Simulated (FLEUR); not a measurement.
## GdAl: which magnetic order is lowest

Aim: find out whether GdAl carries moments, and which collinear order costs least.

Program: FLEUR MaX-R8.1. Level of theory: PBE with U = 6.7 eV, J = 0.7 eV on Gd f; all-electron FLAPW, Dirac cores, scalar-relativistic bands. Results are calculated unless marked as measured.

Report form: the programs' logs are mostly left out.

## 1. The structure

Symmetry: Pm-3m, No. 221, cubic system. The conventional cell has a = 3.628 Å, b = 3.628 Å, c = 3.628 Å, α = 90.00°, β = 90.00°, γ = 90.00°. Gd has 8 Al at 3.14 Å nearest. Al has 8 Gd at 3.14 Å nearest. Farther neighbours are not listed.

Coordinates:

```cif
data_structure
_symmetry_space_group_name_H-M 'Pm-3m'
_symmetry_Int_Tables_number 221
_cell_length_a 3.6280
_cell_length_b 3.6280
_cell_length_c 3.6280
_cell_angle_alpha 90.000
_cell_angle_beta 90.000
_cell_angle_gamma 90.000
_cell_volume 47.75
loop_
_atom_site_label
_atom_site_type_symbol
_atom_site_symmetry_multiplicity
_atom_site_Wyckoff_symbol
_atom_site_fract_x
_atom_site_fract_y
_atom_site_fract_z
_atom_site_occupancy
Gd1 Gd 1 a 0.00000 0.00000 0.00000 1
Al1 Al 1 b 0.50000 0.50000 0.50000 1
```

The cell comes from a database of computed structures and need not be the stable phase.

## 2. Order 1, typed as ferro +

The parallel start comes first: it shows whether parallel moments hold. The U counters the self-interaction that shrinks the moments of a localised shell.

The file n_mmp_mat seeds the f occupations with whole cubic orbitals by Hund's first rule, so that the U acts from the first pass. inpgen writes inp.xml from crystal.txt; cutoffs, mixing, functional, smearing and local orbitals are then set in the file. The k list default-1 (kpts.xml, not shown) is a Γ-centred 6×6×6 mesh; where the ranks do not divide the number of points, some are split in two of half the weight.

File inp.xml:

```
<?xml version="1.0" encoding="UTF-8" standalone="no"?>
<fleurInput fleurInputVersion="0.39">
   <comment>
      GdAl
   </comment>
   <calculationSetup>
      <cutoffs Kmax="3.6" Gmax="10.8" GmaxXC="10.8" numbands="0"/>
      <scfLoop itmax="130" minDistance="0.0001" maxIterBroyd="15" imix="Anderson" alpha="0.05" precondParam="0.0" spinf="2.0" sdNocoIR="T"/>
      <coreElectrons ctail="T" frcor="F" kcrel="0" coretail_lmax="0"/>
      <xcFunctional name="pbe" relativisticCorrections="F"/>
      <magnetism jspins="2"/>
      <soc l_soc="F" theta="0.0" phi="0.0" spav="F"/>
      <expertModes spex="0" secvar="F"/>
      <geometryOptimization l_f="F" forcealpha="1.0" forcemix="BFGS" epsdisp="0.00001" epsforce="0.00001"/>
      <ldaU l_linMix="F" mixParam="0.05" spinf="1.0"/>
   </calculationSetup>
   <cell>
      <bzIntegration valenceElectrons="21.0" mode="hist" fermiSmearingEnergy="0.00183747">
         <kPointListSelection listName="default-1"/>
         <xi:include xmlns:xi="http://www.w3.org/2001/XInclude" href="kpts.xml"> </xi:include>
      </bzIntegration>
      <xi:include xmlns:xi="http://www.w3.org/2001/XInclude" href="sym.xml"> </xi:include>
      <bulkLattice scale="1.0">
         <bravaisMatrix>
            <row-1>    6.8558585955727107     0.0000000000000000     0.0000000000000000</row-1>
            <row-2>    0.0000000000000000     6.8558585955727107     0.0000000000000000</row-2>
            <row-3>    0.0000000000000000     0.0000000000000000     6.8558585955727107</row-3>
         </bravaisMatrix>
      </bulkLattice>
   </cell>
   <atomSpecies>
      <species name="Gadolinium7.001" element="Gd" atomicNumber="64">
         <mtSphere radius="2.8" gridPoints="925" logIncrement="0.014"/>
         <atomicCutoffs lmax="10" lnonsphr="8"/>
         <electronConfig flipSpins="F">
            <coreConfig>(1s1/2) (2s1/2) (2p1/2) (2p3/2) (3s1/2) (3p1/2) (3p3/2) (4s1/2) (3d3/2) (3d5/2) (4p1/2) (4p3/2) (4d3/2) (4d5/2)</coreConfig>
            <valenceConfig>(5s1/2) (5p1/2) (5p3/2) (6s1/2) (4f5/2) (4f7/2) (5d3/2) (5d5/2)</valenceConfig>
            <stateOccupation state="(4f5/2)" spinUp="2.5005" spinDown="0.4995"/>
            <stateOccupation state="(4f7/2)" spinUp="4.0" spinDown="0.0"/>
            <stateOccupation state="(5d3/2)" spinUp="0.4" spinDown="0.0"/>
            <stateOccupation state="(5d5/2)" spinUp="0.6" spinDown="0.0"/>
         </electronConfig>
         <energyParameters s="6" p="6" d="5" f="4"/>
         <ldaU l="3" U="6.7" J="0.7" l_amf="F"/>
         <lo type="SCLO" l="0" n="5" eDeriv="0"/>
         <lo type="SCLO" l="1" n="5" eDeriv="0"/>
      </species>
      <species name="Aluminum (Al)" element="Al" atomicNumber="13">
         <mtSphere radius="2.8" gridPoints="925" logIncrement="0.013"/>
         <atomicCutoffs lmax="10" lnonsphr="8"/>
         <electronConfig flipSpins="F">
            <coreConfig>(1s1/2) (2s1/2) (2p1/2) (2p3/2)</coreConfig>
            <valenceConfig>(3s1/2) (3p1/2) (3p3/2)</valenceConfig>
            <stateOccupation state="(3p1/2)" spinUp="0.166667" spinDown="0.166667"/>
            <stateOccupation state="(3p3/2)" spinUp="0.333333" spinDown="0.333333"/>
         </electronConfig>
         <energyParameters s="3" p="3" d="3" f="4"/>
      </species>
   </atomSpecies>
   <atomGroups>
      <atomGroup species="Gadolinium7.001">
         <relPos label="                   1">.0000000000 .0000000000 .0000000000</relPos>
         <force calculate="T" relaxXYZ="TTT"/>
      </atomGroup>
      <atomGroup species="Aluminum (Al)">
         <relPos label="                   2">1.000/2.000 1.000/2.000 1.000/2.000</relPos>
         <force calculate="T" relaxXYZ="TTT"/>
      </atomGroup>
   </atomGroups>
   <output dos="F" band="F" slice="F">
      <bandDOS minEnergy="-.5*Htr" maxEnergy="0.5*Htr" sigma="0.015" storeEVData="T"/>
      <plotting iplot="0" polar="F">
         <plot TwoD="T" vec1="  1.0  0.0  0.0" vec2="  0.0  1.0  0.0" vec3="  0.0  0.0  1.0" zero="  0.0  0.0  0.0" file="plot"/>
      </plotting>
      <moessbauerParams electricFieldGradient="F" isomerShift="F" coreHyperfine="F" valenceHyperfine="F"/>
   </output>
</fleurInput>
```

File crystal.txt:

```
GdAl
&input film=F cartesian=F /
3.62796413000  0.00000000000  0.00000000000
0.00000000000  3.62796413000  0.00000000000
0.00000000000  0.00000000000  3.62796413000
1.8897261246
1.0 1.0 1.0

2
64 0.00000000000  0.00000000000  0.00000000000 : 7.001
13 0.50000000000  0.50000000000  0.50000000000

&kpt div1=6 div2=6 div3=6 gamma=T /
```

On the command line:

```bash
OMP_NUM_THREADS=1 inpgen -f crystal.txt > inpgen.log  # inp.xml is then edited as shown
OMP_NUM_THREADS=1 mpirun -n 4 fleur_MPI > fleur.log
```

The job ended after 12 s (4 MPI ranks of Intel Xeon Platinum 8488C (Sapphire Rapids), shared host; peak memory 0.27 GiB; 48 s of CPU time).

Numbers from this step:

- free energy: -313567.7598 eV
- program's band gap on this mesh (in a metal only a level spacing): 0.1482 eV
- magnetization: 7.119 μB
- final state: ferromagnetic, with opposed induced moments
- largest moment: 7.113 μB

After 17 cycles the largest moment stands at 7.11 μB.

## 3. Order 2, typed as antiferro q=(0,0,1/2) +-

Another pattern of signs weighs the neighbour shells otherwise.

This order needs a doubled cell of 4 atoms. The mesh is halved along the doubled vector, so that both cells sample the same points. The k list default-1 (kpts.xml, not shown) is a Γ-centred 6×6×3 mesh.

Edit inp.xml of step 2 so:

```diff
@@ -17,3 +17,3 @@
    <cell>
-      <bzIntegration valenceElectrons="21.0" mode="hist" fermiSmearingEnergy="0.00183747">
+      <bzIntegration valenceElectrons="42.0" mode="hist" fermiSmearingEnergy="0.00183747">
          <kPointListSelection listName="default-1"/>
@@ -26,3 +26,3 @@
             <row-2>    0.0000000000000000     6.8558585955727107     0.0000000000000000</row-2>
-            <row-3>    0.0000000000000000     0.0000000000000000     6.8558585955727107</row-3>
+            <row-3>    0.0000000000000000     0.0000000000000000    13.7117171911454214</row-3>
          </bravaisMatrix>
@@ -41,2 +41,18 @@
             <stateOccupation state="(5d5/2)" spinUp="0.6" spinDown="0.0"/>
+         </electronConfig>
+         <energyParameters s="6" p="6" d="5" f="4"/>
+         <ldaU l="3" U="6.7" J="0.7" l_amf="F"/>
+         <lo type="SCLO" l="0" n="5" eDeriv="0"/>
+         <lo type="SCLO" l="1" n="5" eDeriv="0"/>
+      </species>
+      <species name="Gadolinium-7.001" element="Gd" atomicNumber="64">
+         <mtSphere radius="2.8" gridPoints="925" logIncrement="0.014"/>
+         <atomicCutoffs lmax="10" lnonsphr="8"/>
+         <electronConfig flipSpins="F">
+            <coreConfig>(1s1/2) (2s1/2) (2p1/2) (2p3/2) (3s1/2) (3p1/2) (3p3/2) (4s1/2) (3d3/2) (3d5/2) (4p1/2) (4p3/2) (4d3/2) (4d5/2)</coreConfig>
+            <valenceConfig>(5s1/2) (5p1/2) (5p3/2) (6s1/2) (4f5/2) (4f7/2) (5d3/2) (5d5/2)</valenceConfig>
+            <stateOccupation state="(4f5/2)" spinUp="0.4995" spinDown="2.5005"/>
+            <stateOccupation state="(4f7/2)" spinUp="0.0" spinDown="4.0"/>
+            <stateOccupation state="(5d3/2)" spinUp="0.0" spinDown="0.4"/>
+            <stateOccupation state="(5d5/2)" spinUp="0.0" spinDown="0.6"/>
          </electronConfig>
@@ -64,4 +80,9 @@
       </atomGroup>
+      <atomGroup species="Gadolinium-7.001">
+         <relPos label="                   2">.0000000000 .0000000000 1.000/2.000</relPos>
+         <force calculate="T" relaxXYZ="TTT"/>
+      </atomGroup>
       <atomGroup species="Aluminum (Al)">
-         <relPos label="                   2">1.000/2.000 1.000/2.000 1.000/2.000</relPos>
+         <relPos label="                   3">1.000/2.000 1.000/2.000 1.000/4.000</relPos>
+         <relPos label="                   4">1.000/2.000 1.000/2.000 -1.000/4.000</relPos>
          <force calculate="T" relaxXYZ="TTT"/>
```

File crystal.txt:

```
GdAl
&input film=F cartesian=F /
3.62796413000  0.00000000000  0.00000000000
0.00000000000  3.62796413000  0.00000000000
0.00000000000  0.00000000000  7.25592826000
1.8897261246
1.0 1.0 1.0

4
64 0.00000000000  0.00000000000  0.00000000000 : 7.001
64 0.00000000000  0.00000000000  0.50000000000 : -7.001
13 0.50000000000  0.50000000000  0.25000000000
13 0.50000000000  0.50000000000  0.75000000000

&kpt div1=6 div2=6 div3=3 gamma=T /
```

It took 29 s on 4 MPI ranks; peak memory 0.38 GiB; 1.9 min of CPU time.

Spin moment in the muffin-tin sphere by atom:

| atom | spin moment in the muffin-tin sphere (μB) |
| --- | --- |
| Gd1 | 7.25 |
| Gd2 | -7.25 |
| Al3 | 0.00 |
| Al4 | 0.00 |

Read from the output:

```
free energy                                                       : -627135.5821 eV
program's band gap on this mesh (in a metal only a level spacing) : 7.87e-4 eV
magnetization                                                     : 0 μB
final state                                                       : antiferromagnetic
```

It lies 31.3 meV a seeded atom under the first start, and its largest moment is 7.25 μB against 7.11 μB.

## 4. Start 3: antiferro q=(0,1/2,1/2) +-

An opposed order shows whether neighbours prefer unlike signs.

The cell is doubled to 4 atoms to hold this order. The mesh is halved along the doubled vector, so that both cells sample the same points. The k list default-1 (kpts.xml, not shown) is a Γ-centred 6×3×6 mesh.

Edit inp.xml of step 3 so:

```diff
@@ -25,4 +25,4 @@
             <row-1>    6.8558585955727107     0.0000000000000000     0.0000000000000000</row-1>
-            <row-2>    0.0000000000000000     6.8558585955727107     0.0000000000000000</row-2>
-            <row-3>    0.0000000000000000     0.0000000000000000    13.7117171911454214</row-3>
+            <row-2>    0.0000000000000000    13.7117171911454214     0.0000000000000000</row-2>
+            <row-3>    0.0000000000000000     6.8558585955727107     6.8558585955727107</row-3>
          </bravaisMatrix>
@@ -81,3 +81,3 @@
       <atomGroup species="Gadolinium-7.001">
-         <relPos label="                   2">.0000000000 .0000000000 1.000/2.000</relPos>
+         <relPos label="                   2">.0000000000 1.000/2.000 .0000000000</relPos>
          <force calculate="T" relaxXYZ="TTT"/>
@@ -85,4 +85,4 @@
       <atomGroup species="Aluminum (Al)">
-         <relPos label="                   3">1.000/2.000 1.000/2.000 1.000/4.000</relPos>
-         <relPos label="                   4">1.000/2.000 1.000/2.000 -1.000/4.000</relPos>
+         <relPos label="                   3">1.000/2.000 .0000000000 1.000/2.000</relPos>
+         <relPos label="                   4">1.000/2.000 1.000/2.000 1.000/2.000</relPos>
          <force calculate="T" relaxXYZ="TTT"/>
```

File crystal.txt:

```
GdAl
&input film=F cartesian=F /
3.62796413000  0.00000000000  0.00000000000
0.00000000000  7.25592826000  0.00000000000
0.00000000000  3.62796413000  3.62796413000
1.8897261246
1.0 1.0 1.0

4
64 0.00000000000  0.00000000000  0.00000000000 : 7.001
64 0.00000000000  0.50000000000  0.00000000000 : -7.001
13 0.50000000000  0.00000000000  0.50000000000
13 0.50000000000  0.50000000000  0.50000000000

&kpt div1=6 div2=3 div3=6 gamma=T /
```

Run time: 48 s. Hardware: 4 MPI ranks; peak memory 0.44 GiB; 3.2 min of CPU time.

Spin moment in the muffin-tin sphere by atom:

| atom | spin moment in the muffin-tin sphere (μB) |
| --- | --- |
| Gd1 | 7.19 |
| Gd2 | -7.19 |
| Al3 | 0.00 |
| Al4 | 0.00 |

This step gave:

```
free energy                                                       : -627135.5430 eV
program's band gap on this mesh (in a metal only a level spacing) : 0.02594 eV
magnetization                                                     : 0 μB
final state                                                       : antiferromagnetic
```

It lies 11.7 meV a seeded atom under the first start, and its largest moment is 7.19 μB against 7.11 μB.

## 5. Ranking

Free energies are divided by the number of seeded atoms, so that cells of unlike size compare. Wavevectors q in the names are fractions of the primitive cell's reciprocal vectors.

Orders:

| start | final state | typed order kept | energy over the lowest (meV a seeded atom) | largest sphere moment (μB) | net moment (μB a primitive cell) | mesh matched | CPU time (s) |
| --- | --- | --- | --- | --- | --- | --- | --- |
| ferro + | ferromagnetic, with opposed induced moments | yes | 31.32 | 7.113 | 7.119 | yes | 47.95 |
| antiferro q=(0,0,1/2) +- | antiferromagnetic | yes | 0 | 7.245 | 0 | yes | 115.5 |
| antiferro q=(0,1/2,1/2) +- | antiferromagnetic | yes | 19.57 | 7.187 | 0 | yes | 192.3 |

## 6. Spin–orbit coupling, moments along [001]

Spin–orbit coupling ties the spins to the lattice and lets orbital moments form.

A new self-consistent run of the start antiferro q=(0,0,1/2) +-, with the moments along z. Here n_mmp_mat seeds f states of whole m by Hund's three rules. The k list default-1 (kpts.xml, not shown) is a Γ-centred 6×6×3 mesh.

Edit inp.xml of step 2 so:

```diff
@@ -6,3 +6,3 @@
    <calculationSetup>
-      <cutoffs Kmax="3.6" Gmax="10.8" GmaxXC="10.8" numbands="0"/>
+      <cutoffs Kmax="3.6" Gmax="10.8" GmaxXC="10.8" numbands="122"/>
       <scfLoop itmax="130" minDistance="0.0001" maxIterBroyd="15" imix="Anderson" alpha="0.05" precondParam="0.0" spinf="2.0" sdNocoIR="T"/>
@@ -11,3 +11,3 @@
       <magnetism jspins="2"/>
-      <soc l_soc="F" theta="0.0" phi="0.0" spav="F"/>
+      <soc l_soc="T" theta="0.0" phi="0.0" spav="F"/>
       <expertModes spex="0" secvar="F"/>
@@ -17,3 +17,3 @@
    <cell>
-      <bzIntegration valenceElectrons="21.0" mode="hist" fermiSmearingEnergy="0.00183747">
+      <bzIntegration valenceElectrons="42.0" mode="hist" fermiSmearingEnergy="0.00183747">
          <kPointListSelection listName="default-1"/>
@@ -26,3 +26,3 @@
             <row-2>    0.0000000000000000     6.8558585955727107     0.0000000000000000</row-2>
-            <row-3>    0.0000000000000000     0.0000000000000000     6.8558585955727107</row-3>
+            <row-3>    0.0000000000000000     0.0000000000000000    13.7117171911454214</row-3>
          </bravaisMatrix>
@@ -41,2 +41,18 @@
             <stateOccupation state="(5d5/2)" spinUp="0.6" spinDown="0.0"/>
+         </electronConfig>
+         <energyParameters s="6" p="6" d="5" f="4"/>
+         <ldaU l="3" U="6.7" J="0.7" l_amf="F"/>
+         <lo type="SCLO" l="0" n="5" eDeriv="0"/>
+         <lo type="SCLO" l="1" n="5" eDeriv="0"/>
+      </species>
+      <species name="Gadolinium-7.001" element="Gd" atomicNumber="64">
+         <mtSphere radius="2.8" gridPoints="925" logIncrement="0.014"/>
+         <atomicCutoffs lmax="10" lnonsphr="8"/>
+         <electronConfig flipSpins="F">
+            <coreConfig>(1s1/2) (2s1/2) (2p1/2) (2p3/2) (3s1/2) (3p1/2) (3p3/2) (4s1/2) (3d3/2) (3d5/2) (4p1/2) (4p3/2) (4d3/2) (4d5/2)</coreConfig>
+            <valenceConfig>(5s1/2) (5p1/2) (5p3/2) (6s1/2) (4f5/2) (4f7/2) (5d3/2) (5d5/2)</valenceConfig>
+            <stateOccupation state="(4f5/2)" spinUp="0.4995" spinDown="2.5005"/>
+            <stateOccupation state="(4f7/2)" spinUp="0.0" spinDown="4.0"/>
+            <stateOccupation state="(5d3/2)" spinUp="0.0" spinDown="0.4"/>
+            <stateOccupation state="(5d5/2)" spinUp="0.0" spinDown="0.6"/>
          </electronConfig>
@@ -64,4 +80,9 @@
       </atomGroup>
+      <atomGroup species="Gadolinium-7.001">
+         <relPos label="                   2">.0000000000 .0000000000 1.000/2.000</relPos>
+         <force calculate="T" relaxXYZ="TTT"/>
+      </atomGroup>
       <atomGroup species="Aluminum (Al)">
-         <relPos label="                   2">1.000/2.000 1.000/2.000 1.000/2.000</relPos>
+         <relPos label="                   3">1.000/2.000 1.000/2.000 1.000/4.000</relPos>
+         <relPos label="                   4">1.000/2.000 1.000/2.000 -1.000/4.000</relPos>
          <force calculate="T" relaxXYZ="TTT"/>
```

File crystal.txt:

```
GdAl
&input film=F cartesian=F /
3.62796413000  0.00000000000  0.00000000000
0.00000000000  3.62796413000  0.00000000000
0.00000000000  0.00000000000  7.25592826000
1.8897261246
1.0 1.0 1.0

4
64 0.00000000000  0.00000000000  0.00000000000 : 7.001
64 0.00000000000  0.00000000000  0.50000000000 : -7.001
13 0.50000000000  0.50000000000  0.25000000000
13 0.50000000000  0.50000000000  0.75000000000

&soc 0.0000000 0.0000000 /
&kpt div1=6 div2=6 div3=3 gamma=T /
```

It took 97 s on 4 MPI ranks; peak memory 0.51 GiB; 6.4 min of CPU time.

Spin moment in the muffin-tin sphere by atom:

| atom | spin moment in the muffin-tin sphere (μB) |
| --- | --- |
| Gd1 | 7.24 |
| Gd2 | -7.24 |
| Al3 | 0.00 |
| Al4 | 0.00 |

This step gave:

```yaml
free_energy: -627136.2766 eV
program_s_band_gap_on_this_mesh_in_a_metal_only_a_level_spacing: 0 eV
magnetization: 0 μB
final_state: antiferromagnetic
orbital_moment_along_the_spin: -0.02855 μB
```

Orbital moment in the sphere, along the spin axis by atom:

| atom | orbital moment in the sphere, along the spin axis (μB) |
| --- | --- |
| Gd1 | -0.0285 |
| Gd2 | 0.0285 |
| Al3 | 0.0000 |
| Al4 | 0.0000 |

## 7. Results

| Property | Result |
| --- | --- |
| lowest state found | antiferromagnetic (typed antiferro q=(0,0,1/2) +-) |
| largest site spin moment | 7.25 μB |
| next finished state | antiferromagnetic, 19.6 meV a seeded atom higher |
| orbital moment on the atom of largest spin, along its spin (spin–orbit run) | -0.0285 μB |
| spin plus orbital moment | Gd 7.21 μB |

In words: The lowest state found is antiferromagnetic, reached from the start antiferro q=(0,0,1/2) +-, with moments up to 7.25 μB. The next finished state costs 20 meV a seeded atom. The shell is near half filling, where Hund's rules give no orbital moment. Only 3 starts were tried; other patterns of signs, canted and longer-period orders were not. The f shell is half filled, so the spin-only picture is fair.

[Logs and program files are shortened in this print: banners, set-up blocks, solver, clock and traceback lines can be left out without a mark of their own.]

[Logs are printed without paths, hosts, clocks, repeated set-up lines and the standing remarks that a program may print on its own settings, such as how far it seeks lower states.]

[Hosts, paths, dates, database ids (printed as entryN), source tags and the programs' standing remarks are cut or masked in the printed files.]

[Where a cell is said to come from a database of computed structures, the database is the Materials Project.]
